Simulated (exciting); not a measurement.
## MgTe: the Te L₃ edge from the Bethe–Salpeter equation

Wanted: the near-edge spectrum and the bound core excitons at the Te L₃ edge of MgTe.

Program: exciting sodium. Level of theory: X-ray absorption, core-level Bethe-Salpeter equation, exchange and statically screened direct term, Tamm-Dancoff, all-electron LAPW+lo PBEsol. Results are calculated unless marked as measured.

**1. The starting structure**

It takes space group F-43m (No. 216, cubic). Conventional cell: a = 6.464 Å, b = 6.464 Å, c = 6.464 Å, α = 90.00°, β = 90.00°, γ = 90.00°. Nearest to Te lie 4 Mg at 2.80 Å. Mg has 4 Te at 2.80 Å nearest. Farther neighbours and most contacts between anions are not listed.

As a file:

```xyz
2
Lattice="0.0000 3.2320 3.2320 3.2320 0.0000 3.2320 3.2320 3.2320 0.0000" Properties=species:S:1:pos:R:3 pbc="T T T"
Te    1.6160    1.6160    1.6160
Mg    0.0000    0.0000    0.0000
```

Differences between curves are given as r.m.s. difference over r.m.s. height.

**2. Ground state**

The species files are the program's own, with muffin-tin radii set in the input.

Contents of input.xml:

```
<input>
  <title>MgTe</title>
  <structure speciespath="." autormt="false" epslat="1.0e-5">
    <crystal>
      <basevect>0.0000000000 6.1075926112 6.1075926112</basevect>
      <basevect>6.1075926112 0.0000000000 6.1075926112</basevect>
      <basevect>6.1075926112 6.1075926112 0.0000000000</basevect>
    </crystal>
    <species speciesfile="Te.xml" rmt="2.300">
      <atom coord="0.2500000000 0.2500000000 0.2500000000"/>
    </species>
    <species speciesfile="Mg.xml" rmt="2.300">
      <atom coord="0.0000000000 0.0000000000 0.0000000000"/>
    </species>
  </structure>
  <groundstate do="fromscratch" xctype="GGA_PBE_SOL" ngridk="4 4 4" rgkmax="7" gmaxvr="14" nempty="8" swidth="0.001" maxscl="100" epsengy="1e-5"/>
</input>
```

Launch:

```bash
OMP_NUM_THREADS=1 mpirun -n 4 exciting
```

What it wrote:

```text
EXCITING SODIUM started
********************************************************************************
* Ground-state run starting from atomic densities                              *
********************************************************************************
+ Starting initialization                                                      +
 Lattice vectors (cartesian) :
      0.0000000000      6.1075926112      6.1075926112
      6.1075926112      0.0000000000      6.1075926112
      6.1075926112      6.1075926112      0.0000000000
 Reciprocal lattice vectors (cartesian) :
     -0.5143749516      0.5143749516      0.5143749516
      0.5143749516     -0.5143749516      0.5143749516
      0.5143749516      0.5143749516     -0.5143749516
 Unit cell volume                           :     455.6592371594
 Brillouin zone volume                      :       0.5443765718
 Species :    1 (Te)
     parameters loaded from                 :    Te.xml
     name                                   :    tellurium
     nuclear charge                         :     -52.00000000
     electronic charge                      :      52.00000000
     atomic mass                            :  232600.57070000
     muffin-tin radius                      :       2.30000000
     # of radial points in muffin-tin       :     400
     atomic positions (lattice) :
       1 :   0.00000000  0.00000000  0.00000000
 Species :    2 (Mg)
     parameters loaded from                 :    Mg.xml
     name                                   :    magnesium
     nuclear charge                         :     -12.00000000
     electronic charge                      :      12.00000000
     atomic mass                            :   44305.30463000
     muffin-tin radius                      :       2.30000000
     # of radial points in muffin-tin       :     300
     atomic positions (lattice) :
       1 :   0.75000000  0.75000000  0.75000000
 Total number of atoms per unit cell        :       2
 Spin treatment                             :    spin-unpolarised
 Number of Bravais lattice symmetries       :      48
 Number of crystal symmetries               :      24
 k-point grid                               :       4    4    4
 Total number of k-points                   :      10
 k-point set is reduced with crystal symmetries
 R^MT_min * |G+k|_max (rgkmax)              :       7.00000000
 Species with R^MT_min                      :       1 (Te)
 Maximum |G+k| for APW functions            :       3.04347826
 Maximum |G| for potential and density      :      14.00000000
 G-vector grid sizes                        :      40    40    40
 Total number of G-vectors                  :   21187
 Maximum angular momentum used for
     APW functions                          :       8
     computing H and O matrix elements      :       8
     potential and density                  :       8
     inner part of muffin-tin               :       2
 Total nuclear charge                       :     -64.00000000
 Total electronic charge                    :      64.00000000
 Total core charge                          :      38.00000000
 Total valence charge                       :      26.00000000
 Number of empty states                     :       8
 Total number of valence states             :      22
 Maximum Hamiltonian size                   :     251
 Maximum number of plane-waves              :     229
 Total number of local-orbitals             :      22
 Exchange-correlation type                  :      22
     PBEsol, Phys. Rev. Lett. 100, 136406 (2008)
     Generalised gradient approximation (GGA)
 Smearing scheme                            :    Gaussian
 Smearing width                             :       0.00100000
 Using multisecant Broyden potential mixing
+ Ending initialization                                                        +
********************************************************************************
* Groundstate module started                                                   *
********************************************************************************
 Output level for this task is set to normal
+ Self-consistent loop started                                                 +
 Density and potential initialised from atomic data
+ SCF iteration number :    1                                                  +
 Total energy                               :     -6996.86995665
 _______________________________________________________________
 Fermi energy                               :         0.09849015
 Kinetic energy                             :      7382.09370501
 Coulomb energy                             :    -14189.64161811
 Exchange energy                            :      -185.63184332
 Correlation energy                         :        -3.69020023
 DOS at Fermi energy (states/Ha/cell)       :         0.00000000
 Electron charges :
     core                                   :        38.00000000
     core leakage                           :         0.00216321
     valence                                :        26.00000000
     interstitial                           :         4.26073167
     charge in muffin-tin spheres :
                  atom     1    Te          :        49.24320719
                  atom     2    Mg          :        10.49606113
     total charge in muffin-tins            :        59.73926833
     total charge                           :        64.00000000
 Estimated fundamental gap                  :         0.09527812
        valence-band maximum at    1      0.0000  0.0000  0.0000
     conduction-band minimum at    1      0.0000  0.0000  0.0000
[... further iterations ...]
| Convergence targets achieved. Performing final SCF iteration                 +
 Total energy                               :     -6993.98036848
 _______________________________________________________________
 Fermi energy                               :         0.10661525
 Kinetic energy                             :      7384.34581057
 Coulomb energy                             :    -14189.05202144
 Exchange energy                            :      -185.58445602
 Correlation energy                         :        -3.68970160
 DOS at Fermi energy (states/Ha/cell)       :         0.00000000
 Electron charges :
     core                                   :        38.00000000
     core leakage                           :         0.00215799
     valence                                :        26.00000000
     interstitial                           :         4.34429207
     charge in muffin-tin spheres :
                  atom     1    Te          :        49.10865713
                  atom     2    Mg          :        10.54705081
     total charge in muffin-tins            :        59.65570793
     total charge                           :        64.00000000
 Estimated fundamental gap                  :         0.08462155
        valence-band maximum at    1      0.0000  0.0000  0.0000
     conduction-band minimum at    1      0.0000  0.0000  0.0000
+ Self-consistent loop stopped                                                 +
 STATE.OUT is written
********************************************************************************
* Groundstate module stopped                                                   *
********************************************************************************
 Total time spent (seconds)                 :        16.22
| EXCITING SODIUM stopped                                                      =
```

Wall time 18 s (4 MPI ranks of Intel Xeon at 2.70GHz, shared host).

The mesh shows a gap of 2.30 eV. Core levels (Dirac, from the valence top):

```
atom  level  energy (eV)
  Te  2s1/2      -4836.6
  Te  2p1/2      -4531.7
  Te  2p3/2      -4257.4
  Te  3s1/2       -957.0
  Te  3p1/2       -831.6
  Te  3p3/2       -780.5
  Te  3d3/2       -559.2
  Te  3d5/2       -548.5
  Te  4s1/2       -157.4
  Te  4p1/2       -114.3
  Te  4p3/2       -104.6
```

**3. A richer basis for the empty states**

Each species file gets more local orbitals, built from u and its energy derivative at 0.15 Ha and u at 0.9 Ha.

input.xml is that of step 2.

Contents of SPECIES.xml, added lines:

```
<lo l="L">  <!-- L = 0, 1, 2 -->
  <wf matchingOrder="0" trialEnergy="0.1500" searchE="false"/>
  <wf matchingOrder="1" trialEnergy="0.1500" searchE="false"/>
  <wf matchingOrder="0" trialEnergy="0.9000" searchE="false"/>
</lo>
```

Launch:

```bash
OMP_NUM_THREADS=1 mpirun -n 4 exciting
```

What it wrote:

```text
EXCITING SODIUM started
********************************************************************************
* Ground-state run starting from atomic densities                              *
********************************************************************************
+ Starting initialization                                                      +
[... lattice and species ...]
 Spin treatment                             :    spin-unpolarised
 Number of Bravais lattice symmetries       :      48
[...]
valence-band maximum at    1      0.0000  0.0000  0.0000
     conduction-band minimum at    1      0.0000  0.0000  0.0000
+ Self-consistent loop stopped                                                 +
 STATE.OUT is written
********************************************************************************
* Groundstate module stopped                                                   *
********************************************************************************
 Total time spent (seconds)                 :        17.14
| EXCITING SODIUM stopped                                                      =
[key lines of the parts left out:]
Total energy                               :     -6993.98091824
Fermi energy                               :         0.10693009
```

It took 18 s on 4 MPI ranks.

Against the first ground state the total energy moves by -7 meV an atom and the gap by 0.00 eV.

[end of part 1 of 3]

[Banner, clock and machine lines of the logs are left out without a mark of their own.]

[Logs are printed without paths, hosts, clocks, repeated set-up lines and the standing remarks that a program may print on its own settings, such as how far it seeks lower states.]

[Hosts, paths, dates, database ids (printed as entryN), source tags and the programs' standing remarks are cut or masked in the printed files.]
